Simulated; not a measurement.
# GeSe (Fm-3m): phonons and vibrational spectra, part 2 of 2

How does GeSe (Fm-3m) vibrate, and is this structure a minimum?

DFT PBEsol, scalar-relativistic, plane waves, PAW; PAW set soft_1.

So far. Step 3 (Tight relaxation): The forces vanish by symmetry and the pressure is -0.002 GPa, within the tolerances set. The cell now holds 21.50 Å³/atom. The relaxed cell has a = 5.561 Å (conventional setting).

In doubt: the program warns that the response may not be converged on this k-mesh (step 4), which bears on the force constants and all frequencies.

### 4. Linear response at the zone centre

The zone centre comes first: it holds the modes that light can see, as far as symmetry allows. The response to a homogeneous field gives the Born charges and the dielectric tensor.

Input file input.yaml:

```yaml
crystal:
  lattice:
    - [0.0, 2.7805736889, 2.7805736889]
    - [2.7805736889, 0.0, 2.7805736889]
    - [2.7805736889, 2.7805736889, 0.0]
  atoms:
    - { symbol: Ge, position: [0.0, 0.0, 0.0] }
    - { symbol: Se, position: [0.5, 0.5, 0.5] }
kpoints:
  mp_grid: { grid: [12, 12, 12] }
hamiltonian:
  xc: pbesol
  pseudopotentials: { kind: paw, paw: { folder: soft_1 }, xc_functional: pbe }
scf:
  occupations: { method: fixed }
output:
  eigenvalues: true
phonons:
  method: dfpt
  dielectric: true
  rigid_motions: translations
```

Started as:

```bash
$ dft run input.yaml --threads 4 --pin off --max-ram 10240MiB --backend cpu --events-out ev --progress --plain --runs-dir out
```

Numbers of over 12 decimals in the logs are rounded to 6 here.

The log of the run:

```text
[...]
Crystal: 2 atoms, lattice volume = 42.997 Å³
Basis set: ecut = 420 eV, 869 PW (Γ), exchange–correlation on 54×54×54 points (8 copies of the dense FFT grid, shifted against one another)
Bands: 19, of which v1, the nominal top of the filled ones, is band 15 counted from 1 (14 counted from 0)
Symmetry: 48 space group operations
k-points: 163 of 1728 (irreducible under 8 space group operations, time reversal used)
[...]
SCF iter   1: F=—  HF=-9678.360380 eV  |F-HF|=—  |Δ(HF+E_count)|=         —  Δρ=2.98e-2  dr2=4.40e-1  ethr=3.10e-3  ⟨swp⟩=4.2  Hψ=12239  notcnv=0  defer=137
[...]
SCF iter   9: F=-9678.200838 eV  HF=-9678.200838 eV  |F-HF|=1.82e-12  |Δ(HF+E_count)|=  3.33e-10  Δρ=3.99e-8  dr2=3.35e-13  ethr=1.00e-12  ⟨swp⟩=6.1  Hψ=16473  notcnv=0
SCF 1 converged in 9 iterations: F = -9678.200838 eV  dr2 = 3.35e-13
[...]
NSCF: frozen V_eff on 163 k-points
[...]
DFPT response loops at Γ: preconditioner auto → none (the input reference at scf.mixing.eps_inf says where Resta's filter doesn't serve); β = 0.50; Broyden in place of MSR1
── the response to a field inside a basis, on 18×18×18 k-points: an SCF that follows is theirs, and a resumed run solves both again ──
Bands: 16, of which v1, the nominal top of the filled ones, is band 15 counted from 1 (14 counted from 0)
k-points: 570 of 5832 (irreducible under 12 space group operations)
[...]
Eigensolver: Dense (570 Hₖ)
SCF iter   1: F=—  HF=-9678.197883 eV  |F-HF|=—  |Δ(HF+E_count)|=         —  Δρ=1.04e-4  dr2=3.39e-6  ethr=1.00e-1
[...]
SCF iter   3: F=-9678.197882 eV  HF=-9678.197882 eV  |F-HF|=1.05e-7  |Δ(HF+E_count)|=   1.03e-7  Δρ=1.37e-5  dr2=9.33e-8  ethr=2.68e-9
SCF 1 converged in 3 iterations: F = -9678.197882 eV  dr2 = 9.33e-8
[...]
WARN: field response: inside a basis, on 18×18×18 points, no mesh in reach settles it: take ε∞, Z* and everything formed from them with what they may err, as stated (eps_inf_uncertainty, zstar_uncertainty_e), and compare with field_mesh: kpoints on a denser kpoints.mp_grid
WARN: field response: ε∞ stands inside a basis, on 18×18×18 points; the force constants stand on the 12×12×12 k-mesh, whose period is 3.00 times the interband length at k = (0.0000, 0.0000, -0.5000), direct gap 0.302 eV, under 14: take them and everything formed from them as unconverged, and compare with a denser kpoints.mp_grid
SCF converged after 9 iterations
Free energy (F): -9678.200838 eV
[...]
Internal energy: -9678.200838 eV  (E = F + TS)
E sigma→0 (E₀):  -9678.200838 eV
Fermi energy:    9.711156 eV
[...]
--- Band table (eV; the first three rows and the last of 163) ---
  k-point 0: bands = [... 11 lower, 4.3988, 7.3661, 7.3661, 7.3661, 13.9246, 13.9246, 13.9246, 15.6296]
  k-point 1: bands = [... 11 lower, 3.9895, 7.3684, 7.3684, 7.6485, 13.4915, 13.4915, 13.5212, 15.6164]
  k-point 2: bands = [... 11 lower, 3.0859, 7.3823, 7.3823, 8.1839, 12.6225, 12.6225, 12.6919, 15.7211]
  k-point 162: bands = [... 11 lower, 1.2956, 4.0232, 4.0232, 8.8361, 10.8651, 15.3014, 15.3014, 17.0622]
--- Phonons (Γ-DFPT): 2 representative perturbations + reference, on 163 of 1728 k-points (Σ response iterations 6) ---
  k mesh reduced under 8 symmetry operations, with k and −k counted as one. Each operation leaves every solved perturbation unchanged. A smaller set is not considered because the run solves the response to a homogeneous field
  ASR residual: 2.715e-5 → 0.000e0 eV/Å²; symmetrization residual: 1.799e-5 eV/Å²
  ASR residual per site (eV/Å²): 1.59e-5 2.71e-5
  Γ frequencies (cm⁻¹): -76.13 -76.13 -76.13 0.00 0.00 0.00
  ε∞ (high-frequency dielectric tensor):
       85.316766    -0.000000     0.000000
       -0.000000    85.316766    -0.000000
        0.000000    -0.000000    85.316766
  softest optical mode at Γ: -76.13 cm⁻¹; the repairs (sum rule, projections) moved no ω² at Γ by more than (0.71 cm⁻¹)²
  Born effective charges Z* (e; rows j = field, columns β = displacement):
    site 0:
         7.16316    0.00000    0.00000
        -0.00000    7.16316   -0.00000
         0.00000   -0.00000    7.16316
    site 1:
        -7.16316   -0.00000   -0.00000
         0.00000   -7.16316    0.00000
        -0.00000    0.00000   -7.16316
  Z* charge neutrality: 1.028e-2 e pre-enforcement
  solved inside a basis spanned on kpoints, on 18×18×18 k-points, which do not settle them: ε∞ is read to err by 3.0e3, Z* by 2.6e2 e (field_mesh: kpoints solves on kpoints); Z* is corrected for what the basis lacks
  optical modes at Γ without the LO–TO term, one row a degenerate level:
      ω (cm⁻¹)  modes    IR ((D/Å)²/amu)
        -76.13      3            93.8666
  optical modes at Γ + LO–TO along q̂ = [1.0000, 0.0000, 0.0000]:
      ω (cm⁻¹)  modes    IR ((D/Å)²/amu)
        -76.13      2            62.5778
        111.34      1            31.2889
  optical modes at Γ + LO–TO along q̂ = [0.0000, 1.0000, 0.0000]:
      ω (cm⁻¹)  modes    IR ((D/Å)²/amu)
        -76.13      2            62.5778
        111.34      1            31.2889
  optical modes at Γ + LO–TO along q̂ = [0.0000, 0.0000, 1.0000]:
      ω (cm⁻¹)  modes    IR ((D/Å)²/amu)
        -76.13      2            62.5778
        111.34      1            31.2889
```

Wall time 30 s (4 threads of Intel Xeon 6975P-C (Granite Rapids), shared host); peak memory 1.8 GiB.

This step gave:

* sum-rule residual before enforcement: 2.71e-5 eV/Å²
* miss of the charge sum rule: 0.01028 e
* estimated error of the dielectric tensor: 3013
* estimated error of the Born charges: 256.0 e
* point group: m-3m
* highest optical mode at the zone centre (no LO-TO term): -76.13 cm⁻¹
* lowest optical zone-centre mode: -76.13 cm⁻¹
* mean high-frequency dielectric constant: 85.32
* largest Born charge (third of the trace): 7.163 e
* top of the zone-centre spectrum with the field: 111.3 cm⁻¹

Without the LO-TO term. Patterns of degenerate modes are one choice out of their space. Modes at Γ, with each element's share of the kinetic energy (negative means imaginary):

```tsv
mode	frequency (cm⁻¹)	symmetry	Ge %	Se %
1	-76.1	T1u	52	48
2	-76.1	T1u	52	48
3	-76.1	T1u	52	48
4	0.0	acoustic	48	52
5	0.0	acoustic	48	52
6	0.0	acoustic	48	52
```

Displacements in mode 2 (-76.1 cm⁻¹), the largest set to 1:
```
Ge1  0.00 -0.65  1.00
Se2  0.00  0.60 -0.92
```

High-frequency dielectric tensor, which the program warns is not settled by the k meshes in reach. Tensor:

```tsv
	x	y	z
x	85.32	0	0
y	0	85.32	0
z	0	0	85.32
```

Optical modes at the zone centre, without and with the macroscopic field of the longitudinal modes; each column is sorted by frequency, so a row need not hold one and the same mode. Modes with and without the field, by row:

```tsv
rank among optical modes	no field (cm⁻¹)	q along (1, 0, 0) (cm⁻¹)
1	-76.1	-76.1
2	-76.1	-76.1
3	-76.1	111.3
```

Born charge (rows field, columns displacement) (e), principal values of the symmetric part by kind of site:

```tsv
atom	atoms with these values	low	middle	high	mean
Ge1	1	7.16	7.16	7.16	7.16
Se2	1	-7.16	-7.16	-7.16	-7.16
```

In full for Ge1:

```
7.16 0.00 0.00
0.00 7.16 0.00
0.00 0.00 7.16
```

Before it was imposed, the acoustic sum rule was missed by 2.7e-5 eV/Å² and the charge sum rule by 0.010 e. Small misses are needed for a sound result but don't prove that mesh and cutoff are converged. The lowest optical mode is imaginary, 76.1i cm⁻¹, so the energy falls along it.

The log warns of the k mesh: “the force constants stand on the 12×12×12 k-mesh, whose period is 3.00 times the interband length at k = (0.0000, 0.0000, -0.5000), direct gap 0.302 eV, under 14: take them and everything formed from them as unconverged”.

### 5. Response at finite wavevector

Stability and thermal properties need the whole zone. Linear response on a 4×4×4 q mesh gives force constants as far as a supercell of that size would, and the tensors from the zone-centre run are typed in so that the long-range dipole term is interpolated apart.

input.yaml, the sections that differ from step 4:

```yaml
phonons:
  method: dfpt
  qmesh: [4, 4, 4]
  temperatures: { t_max: 1000, t_step: 50 }
  qpath:
    path:
      - [[0.0, 0.0, 0.0], [0.5, 0.0, 0.5], [0.625, 0.25, 0.625]]
      - [[0.375, 0.375, 0.75], [0.0, 0.0, 0.0], [0.5, 0.5, 0.5], [0.5, 0.25, 0.75], [0.5, 0.0, 0.5]]
    npoints: 10
  non_analytic_term:
    high_frequency_dielectric_tensor: [[85.3168, 0.0, 0.0], [0.0, 85.3168, 0.0], [0.0, 0.0, 85.3168]]
    born_effective_charges:
      - { species: Ge, tensor: [[7.1632, 0.0, 0.0], [0.0, 7.1632, 0.0], [0.0, 0.0, 7.1632]] }
      - { species: Se, tensor: [[-7.1632, 0.0, 0.0], [0.0, -7.1632, 0.0], [0.0, 0.0, -7.1632]] }
    source: "zone-centre run at this cell"
# crystal, kpoints, hamiltonian, scf, output: as in step 4
```

The log of the run:

```text
[...]
Crystal: 2 atoms, lattice volume = 42.997 Å³
Basis set: ecut = 420 eV, 869 PW (Γ), exchange–correlation on 54×54×54 points (8 copies of the dense FFT grid, shifted against one another)
Bands: 19, of which v1, the nominal top of the filled ones, is band 15 counted from 1 (14 counted from 0)
Symmetry: 48 space group operations
k-points: 72 of 1728
[...]
SCF iter   1: F=—  HF=-9678.360388 eV  |F-HF|=—  |Δ(HF+E_count)|=         —  Δρ=2.98e-2  dr2=4.40e-1  ethr=3.10e-3  ⟨swp⟩=4.2  Hψ=5382  notcnv=0  defer=63
[...]
SCF iter   9: F=-9678.200838 eV  HF=-9678.200838 eV  |F-HF|=1.82e-12  |Δ(HF+E_count)|=  3.27e-10  Δρ=4.03e-8  dr2=3.57e-13  ethr=1.00e-12  ⟨swp⟩=5.0  Hψ=7644  notcnv=0
SCF 1 converged in 9 iterations: F = -9678.200838 eV  dr2 = 3.57e-13
[...]
DFPT response loops at q = (0, 0, 0) (fractional): preconditioner auto → none (the input reference at scf.mixing.eps_inf says where Resta's filter doesn't serve); β = 0.50; Broyden in place of MSR1
[...]
SCF converged after 9 iterations
Free energy (F): -9678.200838 eV
[...]
Internal energy: -9678.200838 eV  (E = F + TS)
E sigma→0 (E₀):  -9678.200838 eV
Fermi energy:    9.711156 eV
[...]
--- Band table (eV; the first three rows and the last of 72) ---
  k-point 0: bands = [... 11 lower, 4.3988, 7.3661, 7.3661, 7.3661, 13.9246, 13.9246, 13.9246, 15.6296]
  k-point 1: bands = [... 11 lower, 3.9895, 7.3684, 7.3684, 7.6485, 13.4915, 13.4915, 13.5212, 15.6164]
  k-point 2: bands = [... 11 lower, 3.0859, 7.3823, 7.3823, 8.1839, 12.6225, 12.6225, 12.6919, 15.7211]
  k-point 71: bands = [... 11 lower, 1.2956, 4.0232, 4.0232, 8.8361, 10.8651, 15.3014, 15.3014, 17.0622]
--- Phonons (Γ-DFPT): 2 representative perturbations + reference (Σ response iterations 6) ---
  ASR residual: 3.240e-5 → 0.000e0 eV/Å²; symmetrization residual: 2.266e-5 eV/Å²
  ASR residual per site (eV/Å²): 1.39e-5 3.24e-5
  Γ frequencies (cm⁻¹): -76.13 -76.13 -76.13 0.00 0.00 0.00
--- Phonons (arbitrary-q DFPT): 8 irreducible q on the 4×4×4 mesh ---
  q = [0.0000, 0.0000, 0.0000] (star 1, of the zone-centre solve; hermiticity 5.62e-5, symmetrization 2.58e-11): -76.13 -76.13 -76.13 -0.00 0.00 0.00
  q = [0.0000, 0.0000, 0.2500] (star 8, 2 solved perturbations on 936 of 1728 k-point pairs; hermiticity 1.25e-6, symmetrization 4.38e-12): 64.63 64.63 97.08 126.80 126.80 188.49
[...]
q = [0.0000, 0.2500, 0.2500] (star 6, 4 solved perturbations in 1608 linear systems a pass and spin channel, the states on 510 of 1728 k-point pairs; hermiticity 1.18e-6, symmetrization 7.25e-13): 40.37 40.37 68.98 68.98 120.35 151.96
[...]
sum rule: each row above includes the acoustic sum rule's correction from the zone centre's row sums; it moved no ω² by more than (0.33 cm⁻¹)²
  mesh force constants: q→R imaginary residual 5.81e-19; ASR residual 3.240e-5 → 0.000e0 eV/Å²; symmetrization residual 3.109e-15 eV/Å²
  interpolated dispersion: 63 rows × 6 modes
  density of states and harmonic sums: on the 20×20×20 q-mesh, interpolated from the force constants of a 4×4×4 supercell (with the dipole–dipole term of supplied tensors)
  largest difference from the sums on the solved wave vectors: F 1.27e-2 eV, S 1.88e-5 and C_V 6.12e-6 eV/K
  zero-point energy: 0.039407 eV/cell   skipped modes (ω ≤ 0): 20, of them read as no rigid motion or as one in doubt: 17 (2.238e-2 modes/cell left out, lowest -76.13 cm⁻¹)   left out of the sums: 3.79e-3 of the cell's modes: C_V's classical limit lies that fraction below 3 k_B per atom; for a crystal, a wire or a layer, F and S can be off by more, and a phonons.interpolated_qmesh denser along its periods is the remedy for the sampling
```

The job ended after 2.6 min (4 threads; peak memory 3.4 GiB).

This step gave:

```
sum-rule residual before enforcement                    : 3.24e-5 eV/Å²
lowest frequency on the path                            : -76.13 cm⁻¹
highest frequency on the path or at a solved wavevector : 198 cm⁻¹
lowest mode on the q mesh (acoustic modes at Γ apart)   : -76.13 cm⁻¹
```

Frequencies (cm⁻¹) solved at each irreducible wavevector; negative means imaginary. Frequencies by wavevector, by row:

```tsv
q in reciprocal lattice units	star	mode 1	mode 2	mode 3	mode 4	mode 5	mode 6
0 0 0	1	-76.1	-76.1	-76.1	0	0	0
0 0 0.25	8	64.6	64.6	97.1	126.8	126.8	188.5
0 0 -0.5	4	103.5	103.5	139.9	139.9	153.6	181.6
0 0.25 0.25	6	40.4	40.4	69	69	120.3	152
0 0.25 -0.5	24	77.2	79.2	106.6	115.7	127.7	157.2
0 0.25 -0.25	12	66.9	86.7	95.1	134.8	143.2	162.7
0 -0.5 -0.5	3	31.2	31.2	45.3	86	86	105.9
0.25 -0.5 -0.25	6	60.6	60.6	96.8	96.8	124.2	138
```

Interpolated from a 4×4×4 q mesh, with the LO-TO term (at Γ the limit along the path; where Γ stands inside the path, tables give the limit on arrival). Phonon branches along the path, in cm⁻¹:

```tsv
point	branch 1	branch 2	branch 3	branch 4	branch 5	branch 6
Γ	-76	-76	0	0	0	111
halfway	40	40	69	69	120	152
X	31	31	45	86	86	106
halfway	48	51	72	96	106	106
U	58	69	101	102	116	148
jump to K	58	69	101	102	116	148
halfway	58	82	95	116	136	181
Γ	-76	-76	0	0	0	111
halfway	65	65	97	127	127	188
L	104	104	140	140	154	182
halfway	81	90	110	122	146	164
W	61	61	97	97	124	138
halfway	52	58	84	94	105	124
X	31	31	45	86	86	106
```

The phonon branches as a text plot (rows in cm⁻¹):

```
    192 |                                   ****
    181 |                       **              *****
    169 |    **                *  **       *         **
    158 |   *              ****           *      **    *
    147 |  *   *         **  **     *         ***  ******
    135 |       *           *****        *   * * ****    *****
    124 | *    ***      *  *     *   *  *   * *     ***  ***
    112 |*       ****    ***    *     **     *       ****     *
    101 |    **      *******    ****       **   ****** **********
     90 |         ***** *   **** *            **    ***      ****
     78 |   *    ***       *    * **      ** *        ***     *
     67 |    ****   *  * ** **** ***      * *           ** **
     55 |  **          *****    *****      *              ******
     44 |      ***** ***          ***    *                     **
     32 | ** **     ***              *    *                     *
     21 | * *                       **  *
     10 |
     -2 |*                            **
    -13 |
    -25 |                           *
    -36 |  *                             *
    -48 |
    -59 |                            *
    -70 |**                          ****
         Γ           X  U|K            Γ         L        W     X
```

Tetrahedra on a 20×20×20 mesh, mean over bins of 5 cm-1. Interpolated from a 4×4×4 q mesh. Table of phonon density of states by wavenumber; read off at these points:

```tsv
wavenumber (cm⁻¹)	phonon density of states (1/cm⁻¹/cell)
-78	0
-68	2.2e-4
-58	2.9e-4
-48	3.8e-4
-38	3.1e-4
-32	3.1e-4
-22	3.1e-4
-12	3.4e-4
-2	4.0e-4
8	4.9e-4
18	7.9e-4
28	0.00202
38	0.00609
48	0.0169
58	0.0340
62	0.0490
68	0.0629
72	0.0558
82	0.0492
92	0.0705
98	0.0745
102	0.0568
112	0.0427
122	0.0455
132	0.055
138	0.0582
142	0.0547
152	0.0175
158	0.0186
168	0.019
178	0.0173
188	0.00778
198	7.9e-4
```

Phonopy on the run's constants, 17x17x17 mesh, Gaussian sigma 2.1 cm-1. Interpolated from a 4×4×4 q mesh. Table of partial phonon density of states by wavenumber; read off at these points; values in 1/cm⁻¹/cell:

```tsv
wavenumber (cm⁻¹)	Ge	Se
-80.0	1.5e-5	1.5e-5
-70.0	5.3e-6	5.3e-6
-60.0	2.6e-4	1.7e-4
-50.0	1.7e-4	7.1e-5
-40.0	1.4e-5	0
-30.0	9.1e-4	1.2e-4
-20.0	1.4e-4	9.5e-6
-10.0	3.7e-6	0
0.0	3.8e-4	5.6e-5
10.0	0	0
20.0	9.5e-4	5.0e-4
30.0	0.00303	4.3e-4
40.0	0.00705	0.00247
50.0	0.0185	0.00275
60.0	0.0345	0.00471
66.7	0.0543	0.0066
70.0	0.0504	0.00699
80.0	0.0328	0.0119
90.0	0.0308	0.0325
100.0	0.0236	0.0438
102.5	0.0170	0.0458
110.0	0.00852	0.0343
120.0	0.00976	0.0307
130.0	0.0110	0.0396
138.4	0.0109	0.0489
140.0	0.0114	0.0485
150.0	0.00891	0.0146
160.0	0.0134	0.00521
166.7	0.0162	0.00568
170.0	0.0110	0.00465
180.0	0.0115	0.00476
190.0	0.00377	0.00196
200.0	2.3e-4	1.3e-4
210.0	0	0
```

Second derivatives of the energy by pair, one row for each kind of neighbour of each atom listed. Each entry sums the pair over the periodic images of the supercell that the q mesh stands for, and in a polar crystal it holds the long-range dipole part too. Force constants by pair, by row:

```tsv
atom	neighbour	distance (Å)	third of the trace (eV/Å²)	along the pair's line (eV/Å²)
Ge1	itself	0	2.92	–
Ge1	Se	2.781	-0.2816	-0.3866
Ge1	Ge	3.932	-0.0039	-0.6217
Ge1	Se	4.816	0.0079	0.0632
Ge1	Ge	5.561	-0.3901	-0.9882
Ge1	Se	6.218	0.0351	0.147
Ge1	Ge	6.811	-0.0164	-0.0499
Se2	itself	0	4.078	–
Se2	Ge	2.781	-0.2816	-0.3866
Se2	Se	3.932	-0.053	-0.2576
Se2	Ge	4.816	0.0079	0.0632
Se2	Se	5.561	-0.3605	-0.9546
Se2	Ge	6.218	0.0351	0.147
Se2	Se	6.811	-0.0231	-0.0448
```

Symmetry leaves 8 wavevectors to solve. The lowest mode among them, the acoustic zeros apart, lies at Γ and is imaginary, 76.1i cm⁻¹, so the energy falls along it.

### 6. Isotope substitution, element Ge, natural mass 72.63 amu

An isotope changes the mass and not the force constants, so no new electronic calculation is needed; the shifts show which modes move this element.

The same force constants with the mass of Ge changed from 72.630 to 75.921 u (phonopy, no LO-TO term). Both lists are sorted by frequency; levels can cross, so a row need not hold one and the same mode. Modes under 3 cm⁻¹ are left out. Isotope shifts, by row:

```tsv
q	rank	natural mass (cm⁻¹)	changed mass (cm⁻¹)
0 0 0	1	-76.13	-75.26
0 0 0	2	-76.13	-75.26
0 0 0	3	-76.13	-75.26
0 0 0.25	1	64.63	63.48
0 0 0.25	2	64.63	63.48
0 0 0.25	3	97.08	96.18
0 0 0.25	4	126.8	126.3
0 0 0.25	5	126.8	126.3
0 0 0.25	6	188.5	186.1
0 0 -0.5	1	103.5	101.2
0 0 -0.5	2	103.5	101.2
0 0 -0.5	3	139.9	139.9
0 0 -0.5	4	139.9	139.9
0 0 -0.5	5	153.6	153.6
0 0 -0.5	6	181.6	177.6
0 0.25 0.25	1	40.37	39.51
0 0.25 0.25	2	40.37	39.51
0 0.25 0.25	3	68.98	68.95
0 0.25 0.25	4	68.98	68.95
0 0.25 0.25	5	120.3	118.9
0 0.25 0.25	6	152	150.4
```

A mode of this element alone would shift by -2.19 %.

### 7. Another isotope, element Se, natural mass 78.971 amu

The same for Se, from 78.97 to 81.92 u.

A mode of this element alone would shift by -1.81 %.

### 8. Results

```
space group after relaxation (within 0.01 Å)            : Fm-3m
volume per atom                                         : 21.5 Å³
gap on the k-mesh                                       : 0.302 eV
highest optical mode at the zone centre (no LO-TO term) : -76.1 cm⁻¹
top of the zone-centre spectrum with the field          : 111 cm⁻¹
lowest optical zone-centre mode                         : -76.1 cm⁻¹
mean high-frequency dielectric constant                 : 85.3
largest Born charge (third of the trace)                : 7.16 e
lowest mode on the q mesh (acoustic modes at Γ apart)   : -76.1 cm⁻¹
highest frequency on the path or at a solved wavevector : 198 cm⁻¹
imaginary modes on the 4×4×4 q mesh                     : yes
```

In words: Modes are clearly imaginary (beyond 10i cm⁻¹) at 1 of the 8 irreducible wavevectors, most at Γ (76.1i cm⁻¹), so this structure is not a minimum of the energy. Without the field, the optical modes at Γ form one degenerate level at -76 cm⁻¹ (negative means imaginary). With the macroscopic field of the longitudinal modes the top of the zone-centre spectrum lies at 111 cm⁻¹, against -76 cm⁻¹ without it. With the field response the log warns that the k mesh is coarse for the force constants too, so the frequencies may not be converged. In at least one run the field response is not settled by the k meshes in reach, so its dielectric tensor, Born charges and longitudinal modes are rough. The PAW files were made for PBE and serve the other functionals too. These are harmonic frequencies at zero temperature: anharmonic shifts, linewidths and thermal expansion are left out.

[Logs are printed without paths, hosts, clocks, repeated set-up lines and the standing remarks that a program may print on its own settings, such as how far it seeks lower states.]

[Hosts, paths, dates, database ids (printed as entryN), source tags and the programs' standing remarks are cut or masked in the printed files.]
